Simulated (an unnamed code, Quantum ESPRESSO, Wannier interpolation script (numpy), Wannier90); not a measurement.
# Spin Hall response of SrCd, part 2 of 2

Wanted: a Wannier model of SrCd with spin–orbit coupling and its spin Hall conductivity.

Quantum ESPRESSO and Wannier90; PBE, plane waves, spinors with spin–orbit coupling; Wannier interpolation.

So far. Step 2 (The state with spin–orbit coupling): The run, held to time reversal, converged; its Fermi energy lies at 9.26 eV on this program's zero.

**7. Check of the interpolation**

Level of this step: PBE plane-wave DFT on spinors with spin-orbit coupling, PseudoDojo norm-conserving fully relativistic potentials; Wannier interpolation (Wannier90).

Before any sum the model is held against the path.

The input, w.win:

```
(the same file with)
geninterp = true
```

The run is started by

```sh
$ OMP_NUM_THREADS=1 postw90.x w > geninterp.out
```

Log:

```text
[excerpt: banners, tables of k-points and intermediate centres left out]
                                    SYSTEM
                                    ------
                              Lattice Vectors (Ang)
                    a_1     4.003000   0.000000   0.000000
                    a_2     0.000000   4.003000   0.000000
                    a_3     0.000000   0.000000   4.003000
                   Unit Cell Volume:      64.14411  (Ang^3)
                        Reciprocal-Space Vectors (Ang^-1)
                    b_1     1.569619   0.000000   0.000000
                    b_2     0.000000   1.569619   0.000000
                    b_3     0.000000   0.000000   1.569619
 *----------------------------------------------------------------------------*
 |   Site       Fractional Coordinate          Cartesian Coordinate (Ang)     |
 +----------------------------------------------------------------------------+
 | sr   1   0.50000   0.50000   0.50000   |    2.00150   2.00150   2.00150    |
 | cd   1   0.00000   0.00000   0.00000   |    0.00000   0.00000   0.00000    |
 *----------------------------------------------------------------------------*
 *-------------------------------- POSTW90 -----------------------------------*
 |  Number of Wannier Functions               :                36             |
 |  Number of electrons per state             :                 1             |
 |  Scissor shift applied to conduction bands :             0.000             |
 |  Number of valence bands                   :       not defined             |
 |  Fermi energy (eV)                         :             0.000             |
 |  Output verbosity (1=low, 5=high)          :                 1             |
 |  Timing Level (1=low, 5=high)              :                 1             |
[... cut ...]
 |  Global interpolation k-points defined     :                 F             |
 *----------------------------------------------------------------------------*
 *----------------------------------------------------------------------------*
 *------------------------Generic Band Interpolation--------------------------*
 |  Compute Properties at given k-points      :                 T             |
 |  Calculate band gradients                  :                 F             |
 |  Write data into a single file             :                 T             |
 *----------------------------------------------------------------------------*
 *---------------------------------- K-MESH ----------------------------------*
 +----------------------------------------------------------------------------+
 |                    Distance to Nearest-Neighbour Shells                    |
 |                    ------------------------------------                    |
 |          Shell             Distance (Ang^-1)          Multiplicity         |
 |          -----             -----------------          ------------         |
 +----------------------------------------------------------------------------+
 | The b-vectors are chosen automatically                                     |
 | The following shells are used:                       1                     |
 +----------------------------------------------------------------------------+
 |                        Shell   # Nearest-Neighbours                        |
 |                        -----   --------------------                        |
 |                          1               6                                 |
 +----------------------------------------------------------------------------+
 | Completeness relation is fully satisfied [Eq. (B1), PRB 56, 12847 (1997)]  |
 +----------------------------------------------------------------------------+
 |                  b_k Vectors (Ang^-1) and Weights (Ang^2)                  |
 |                  ----------------------------------------                  |
 |            No.         b_k(x)      b_k(y)      b_k(z)        w_b           |
 |            ---        --------------------------------     --------        |
 +----------------------------------------------------------------------------+
 |                           b_k Directions (Ang^-1)                          |
 |                           -----------------------                          |
 |            No.           x           y           z                         |
 |            ---        --------------------------------                     |
 +----------------------------------------------------------------------------+
 Reading restart information from file w.chk :
 written on   at 21:38:47 ... done
 *---------------------------------------------------------------------------*
 |                      Generic Band Interpolation routines                  |
 *---------------------------------------------------------------------------*
 |                                All done.                                  |
 *---------------------------------------------------------------------------*
 *===========================================================================*
 *===========================================================================*
 All done: postw90 exiting
```

Wannier model against the run's bands. The electronic bands at the labelled points (eV, zero at the Fermi level; # counts the bands kept):

| point | #1 | #2 | #3 | #4 | #5 | #6 | #7 | #8 |
| --- | --- | --- | --- | --- | --- | --- | --- | --- |
| Γ | -5.72 | -5.72 | 1.44 | 1.44 | 1.44 | 1.44 | 4.25 | 4.25 |
| halfway | -5.01 | -5.01 | -0.01 | -0.01 | 1.61 | 1.61 | 2.87 | 2.87 |
| X | -3.50 | -3.50 | -2.33 | -2.33 | 1.83 | 1.83 | 2.27 | 2.27 |
| halfway | -3.32 | -3.32 | -1.48 | -1.48 | 1.12 | 1.12 | 2.10 | 2.10 |
| M | -3.03 | -3.03 | 0.04 | 0.04 | 0.09 | 0.09 | 1.22 | 1.22 |
| halfway | -4.40 | -4.40 | 0.15 | 0.15 | 0.64 | 0.64 | 2.44 | 2.44 |
| Γ | -5.72 | -5.72 | 1.44 | 1.44 | 1.44 | 1.44 | 4.25 | 4.25 |
| halfway | -3.89 | -3.89 | 0.53 | 0.53 | 0.67 | 0.67 | 1.28 | 1.28 |
| R | -0.81 | -0.81 | -0.66 | -0.66 | -0.64 | -0.64 | -0.64 | -0.64 |
| halfway | -3.00 | -3.00 | -0.95 | -0.95 | 0.50 | 0.50 | 2.77 | 2.77 |
| X | -3.50 | -3.50 | -2.33 | -2.33 | 1.83 | 1.83 | 2.27 | 2.27 |

The same for DFT:

| point | #1 | #2 | #3 | #4 | #5 | #6 | #7 | #8 |
| --- | --- | --- | --- | --- | --- | --- | --- | --- |
| Γ | -5.72 | -5.72 | 1.44 | 1.44 | 1.44 | 1.44 | 3.78 | 3.78 |
| X | -3.50 | -3.50 | -2.33 | -2.33 | 1.83 | 1.83 | 2.27 | 2.27 |
| M | -3.03 | -3.03 | 0.04 | 0.04 | 0.09 | 0.09 | 1.22 | 1.22 |
| Γ | -5.72 | -5.72 | 1.44 | 1.44 | 1.44 | 1.44 | 3.78 | 3.78 |
| R | -0.81 | -0.81 | -0.66 | -0.66 | -0.64 | -0.64 | -0.64 | -0.64 |
| X | -3.50 | -3.50 | -2.33 | -2.33 | 1.83 | 1.83 | 2.27 | 2.27 |

Read from the output:

* miss along the path near the Fermi energy, r.m.s.: 0.024 eV
* miss along the path near the Fermi energy, largest: 0.0691 eV

**8. Interpolation on dense meshes**

The spin Berry curvature peaks sharply where spin–orbit coupling splits states near the Fermi energy, so the sum is repeated on finer meshes, and a temperature smooths the occupation step.

A script takes Wannier90's subspace and gauge as they are, with no iterations of its own, and reads the exact spin matrices. Pairs of states closer than 0.02 eV are damped in the spin and orbital sums (the key broadening serves the optics alone). Meshes are rounded to multiples of the Wannier mesh, and the results are averaged over the point group, which imposes its zeros and equalities. 

The input, berry.in:

```
seed = w
model = wannier90
reduce_mesh = true
fermi_energy = 9.25636
temperature = 100
threads = 2
electrons = 14
meshes = 24 24 24  52 52 52  80 80 80
outer_window = 0.17 35.85
frozen_window = 0.17 12.26
broadening = 0.2
```

The run is started by

```sh
$ python berry.py berry.in
```

Log:

```text
Wannier interpolation of Berry-phase quantities

 bands 74, functions 36, k-points 64 (4 4 4), neighbours 6
 states in the outer window: 66 to 72; frozen: 16 to 20
 subspace: Omega_I = 41.6118 A^2 [...]; least singular value of the projections 2.04e-02; [...]; share on the trial orbitals 0.9248
 total spread 51.8687 A^2
   n      centre (A)                     spread (A^2)
   1    0.9213    2.0015    2.0020     1.8376
   2    3.0812    2.0010    2.0018     1.8429
   3    2.0017    2.0012    3.0794     1.8542
   4    2.0016    2.0015    3.0801     1.8488
   5    3.0796    2.0016    2.0021     1.8517
   6    0.9221    2.0019    2.0019     1.8469
[...]
sums are averaged over 96 operations of the point group (48 with time reversal)
 Fermi level of the model for 14 electrons at 100 K: 9.3239 eV (+68 meV from the typed one)
 model ready after 5 s

 anomalous Hall conductivity at the Fermi level (S/cm)
   mesh            T = 0: yz          zx          xy    |  T: yz          zx          xy       seconds   points summed
   24   24   24          0.0         0.0         0.0  |         0.0         0.0         0.0      16.1     13824
   52   52   52          0.0         0.0         0.0  |         0.0         0.0         0.0       6.4      5376
   80   80   80          0.0         0.0         0.0  |         0.0         0.0         0.0      21.3     18304
 mesh 24 24 24: spin Hall z:xy x:yz y:zx      76.5      76.5      76.5; orbital    1442.2    1442.2    1442.2; Nernst   0.000   0.000   0.000
 mesh 52 52 52: spin Hall z:xy x:yz y:zx      69.5      69.5      69.5; orbital    1451.8    1451.8    1451.8; Nernst   0.000   0.000   0.000
 mesh 80 80 80: spin Hall z:xy x:yz y:zx      69.2      69.2      69.2; orbital    1446.8    1446.8    1446.8; Nernst   0.000   0.000   0.000
 largest part removed by the averaging on the shifted mesh 24 24 24 (noise of model and mesh): ahc 1, shc 17, ohc 17

 at the Fermi level, T = 100 K: states below 13.998, density of states 1.402 /eV a cell
[...]
plasma energies xx yy zz (eV):    4.683    4.683    4.683
[...]
spin Hall conductivity ((hbar/e) S/cm); rows current, columns field
   x         0.0        0.0        0.0
             0.0        0.0       69.2
             0.0      -69.2        0.0
   y         0.0        0.0      -69.2
             0.0        0.0        0.0
            69.2        0.0        0.0
   z         0.0       69.2        0.0
           -69.2        0.0        0.0
             0.0        0.0        0.0
 orbital (atom-centred) Hall conductivity ((hbar/e) S/cm); rows current, columns field
   x         0.0        0.0        0.0
             0.0        0.0     1446.8
             0.0    -1446.8        0.0
   y         0.0        0.0    -1446.8
             0.0        0.0        0.0
          1446.8        0.0        0.0
   z         0.0     1446.8        0.0
         -1446.8        0.0        0.0
             0.0        0.0        0.0
[...]
done after 49 s
```

Wall time 49 s (2 threads); peak memory 0.36 GiB; 96 s of CPU time.

Counting electrons on the dense mesh moves the Fermi energy by +68 meV from the typed one; the mesh and smearing of the self-consistent run and the miss of the model all enter. All sums of the script use the moved value.

The model follows the run's bands within 1.5 eV of the Fermi energy to 24 meV r.m.s. and 69 meV at worst, inside the 50 and 400 meV that were set as limits.

On the meshes from coarse to fine the spin Hall component z:xy at 100 K reads 76, 70 and 69 (hbar/e) S/cm. The last step changes it by under 1 %.

T = 100 K, mesh [80, 80, 80]. Spin Hall conductivity, z:xy = x:yz = y:zx against shift of the Fermi energy, zero at the neutral filling:

| shift of the Fermi energy (eV) | spin Hall conductivity, z:xy = x:yz = y:zx ((hbar/e) S/cm) |
| --- | --- |
| -1.50 | 10.8 |
| -1.40 | 11.8 |
| -1.30 | 13 |
| -1.20 | 14.3 |
| -1.10 | 16.9 |
| -1.00 | 22.1 |
| -0.90 | 33.1 |
| -0.80 | 53.1 |
| -0.65 | 0.3 |
| -0.55 | -17.3 |
| -0.45 | -10 |
| -0.35 | 0.7 |
| -0.25 | 4.1 |
| -0.15 | 4 |
| -0.05 | 1 |
| 0.00 | 69.2 |
| 0.05 | 143 |
| 0.15 | 162 |
| 0.25 | 166 |
| 0.35 | 169 |
| 0.45 | 173 |
| 0.55 | 187 |
| 0.65 | 210 |
| 0.80 | 212 |
| 0.90 | 137 |
| 1.00 | 17.1 |
| 1.10 | -61.5 |
| 1.20 | -96.7 |
| 1.30 | -85.4 |
| 1.40 | -26 |
| 1.50 | -12.9 |

Lorentzian half width 0.2 eV; sound only where both levels lie in the frozen window. The interband conductivity, Re xx = Re yy = Re zz by photon energy:

photon energy (eV), interband conductivity, Re xx = Re yy = Re zz (S/cm) and a bar from the least value:
```
   0.0000       1645 ####
   0.2500       2174 ##########
   0.5000       3249 ########################
   0.7500       3738 ##############################
   1.0000       2932 ####################
   1.2500       2401 #############
   1.5000       2410 #############
   1.7500       2657 ################
   2.0000       2677 #################
   2.2500       2480 ##############
   2.5000       2150 ##########
   2.7500       1885 #######
   3.0000       1904 #######
   3.2500       2023 ########
   3.5000       1910 #######
   3.7500       1822 ######
   4.0000       1928 #######
   4.2500       2179 ##########
   4.5000       2316 ############
   4.7500       2361 #############
   5.0000       2009 ########
   5.2500       1673 ####
   5.5000       1430 #
   5.7500       1352 
   6.0000       1419 #
```

**9. Spin Hall conductivity by postw90**

postw90 gives one component by its own formula, as a check of size and sign.

The input, w.win:

```
(the same file with)
berry = true
berry_task = shc
shc_method = qiao
berry_kmesh = 12 12 12
shc_alpha = 1
shc_beta = 2
shc_gamma = 3
kubo_adpt_smr = false
kubo_smr_fixed_en_width = 0.05
fermi_energy_min = 8.2564
fermi_energy_max = 10.2564
fermi_energy_step = 0.1
```

The run is started by

```sh
$ OMP_NUM_THREADS=1 mpirun -n 2 postw90.x w > shc.out
```

Log:

```text
[excerpt: banners, tables of k-points and intermediate centres left out]
                                    SYSTEM
                                    ------
                              Lattice Vectors (Ang)
                    a_1     4.003000   0.000000   0.000000
                    a_2     0.000000   4.003000   0.000000
                    a_3     0.000000   0.000000   4.003000
                   Unit Cell Volume:      64.14411  (Ang^3)
                        Reciprocal-Space Vectors (Ang^-1)
                    b_1     1.569619   0.000000   0.000000
                    b_2     0.000000   1.569619   0.000000
                    b_3     0.000000   0.000000   1.569619
 *----------------------------------------------------------------------------*
 |   Site       Fractional Coordinate          Cartesian Coordinate (Ang)     |
 +----------------------------------------------------------------------------+
 | sr   1   0.50000   0.50000   0.50000   |    2.00150   2.00150   2.00150    |
 | cd   1   0.00000   0.00000   0.00000   |    0.00000   0.00000   0.00000    |
 *----------------------------------------------------------------------------*
 *-------------------------------- POSTW90 -----------------------------------*
 |  Number of Wannier Functions               :                36             |
 |  Number of electrons per state             :                 1             |
 |  Scissor shift applied to conduction bands :             0.000             |
 |  Number of valence bands                   :       not defined             |
 |  Fermi energy     :      21 steps from    8.256 to   10.256 eV             |
 |  Output verbosity (1=low, 5=high)          :                 1             |
 |  Timing Level (1=low, 5=high)              :                 1             |
[... cut ...]
 +----------------------------------------------------------------------------+
 | Completeness relation is fully satisfied [Eq. (B1), PRB 56, 12847 (1997)]  |
 +----------------------------------------------------------------------------+
 |                  b_k Vectors (Ang^-1) and Weights (Ang^2)                  |
 |                  ----------------------------------------                  |
 |            No.         b_k(x)      b_k(y)      b_k(z)        w_b           |
 |            ---        --------------------------------     --------        |
 +----------------------------------------------------------------------------+
 |                           b_k Directions (Ang^-1)                          |
 |                           -----------------------                          |
 |            No.           x           y           z                         |
 |            ---        --------------------------------                     |
 +----------------------------------------------------------------------------+
 Reading restart information from file w.chk :
 written on   at 21:38:47 ... done
 Reading overlaps from w.mmn in get_AA_R
 Reading spin matrices from w.spn in get_SS_R : Created
 Reading spin matrices from w.spn in get_SHC_R : Created
 Reading overlaps from w.mmn in get_SHC_R
 Properties calculated in module  b e r r y
   * Spin Hall Conductivity
     Qiao's SHC (Phys.Rev.B 98.214402)
     Fermi energy scan
 Calculation started
   k-points       wall      diff
 Interpolation grid: 12 12 12
 Using fixed smearing
       fixed smearing width    0.050 eV
 Output data files related to Spin Hall conductivity:
   * w-shc-fermiscan.dat
 All done: postw90 exiting
```

T = 0 K, mesh [12, 12, 12]. The spin Hall conductivity, z:xy by shift of the Fermi energy, zero at the Fermi energy typed for the model:

| shift of the Fermi energy (eV) | spin Hall conductivity, z:xy ((hbar/e) S/cm) |
| --- | --- |
| -1.000 | 11.9 |
| -0.900 | 13.2 |
| -0.800 | 192 |
| -0.700 | 213 |
| -0.600 | 8.3 |
| -0.500 | -12.2 |
| -0.400 | 25.3 |
| -0.300 | 3.7 |
| -0.200 | 25.7 |
| -0.100 | -28.9 |
| 0.000 | 501 |
| 0.100 | 535 |
| 0.200 | 93.2 |
| 0.300 | 123 |
| 0.400 | 120 |
| 0.500 | 551 |
| 0.600 | 424 |
| 0.700 | -2.5 |
| 0.800 | -16.2 |
| 0.900 | -15.5 |
| 1.000 | 847 |

The scan is centred on the Fermi energy typed for the model. At zero temperature and on this coarse mesh it is a rough check: at zero shift it gives 501, and the dense sum at 100 K gave 69.2 for this component, at a Fermi energy moved by +68 meV. The two also damp close pairs of states differently (0.05 and 0.02 eV), which matters where spin–orbit splittings are that small.

**10. By hand**

The volume an atom is 32.07 Å³, and its cube root, d = 3.18 Å, serves as a length scale. One conductance quantum over that length gives (e²/h)/d = 3.874×10⁻⁵ S / 3.18×10⁻⁸ cm = 1218 S/cm. The computed 69 (ħ/e) × S/cm is 0.06 of that. For a sample with a resistivity of 50 μΩ cm (σ = 2×10⁴ S/cm, a value assumed for the example) the spin Hall angle, θ = (2e/ħ) σ_s/σ, would be 2 × 69/20000 = 0.69 %; authors who leave out the factor 2 quote half of that.

**11. Summary of results**

| Item | Value |
| --- | --- |
| spin Hall conductivity z:xy (spin:current,field) at 100 K | 69 (hbar/e) S/cm |
| orbital Hall conductivity z:xy at 100 K, atom-centred L of all projected shells | 1447 (hbar/e) S/cm |
| Wannier functions | 36, miss along the path 24 meV r.m.s. near the Fermi energy |

What this shows: The spin Hall conductivity z:xy is 69 (hbar/e) S/cm, a small value. Within ±1.0 eV this spin Hall component is largest in size, about 228, with the Fermi energy shifted by 0.75 eV; away from zero shift the mesh wasn't checked. Only the intrinsic part is computed; wherever there are carriers, scattering adds side-jump and skew parts of either sign.

[Logs and program files are shortened in this print: banners, set-up blocks, solver, clock and traceback lines can be left out without a mark of their own.]

[Logs are printed without paths, hosts, clocks, repeated set-up lines and the standing remarks that a program may print on its own settings, such as how far it seeks lower states.]

[Hosts, paths, dates, database ids (printed as entryN), source tags and the programs' standing remarks are cut or masked in the printed files.]

[Where a cell is said to come from a database of computed structures, the database is the Materials Project.]

[Lattice constants of own cells that a recipe calls measured were typed without a cited source.]

[This study's Quantum ESPRESSO runs used version 7.5.]
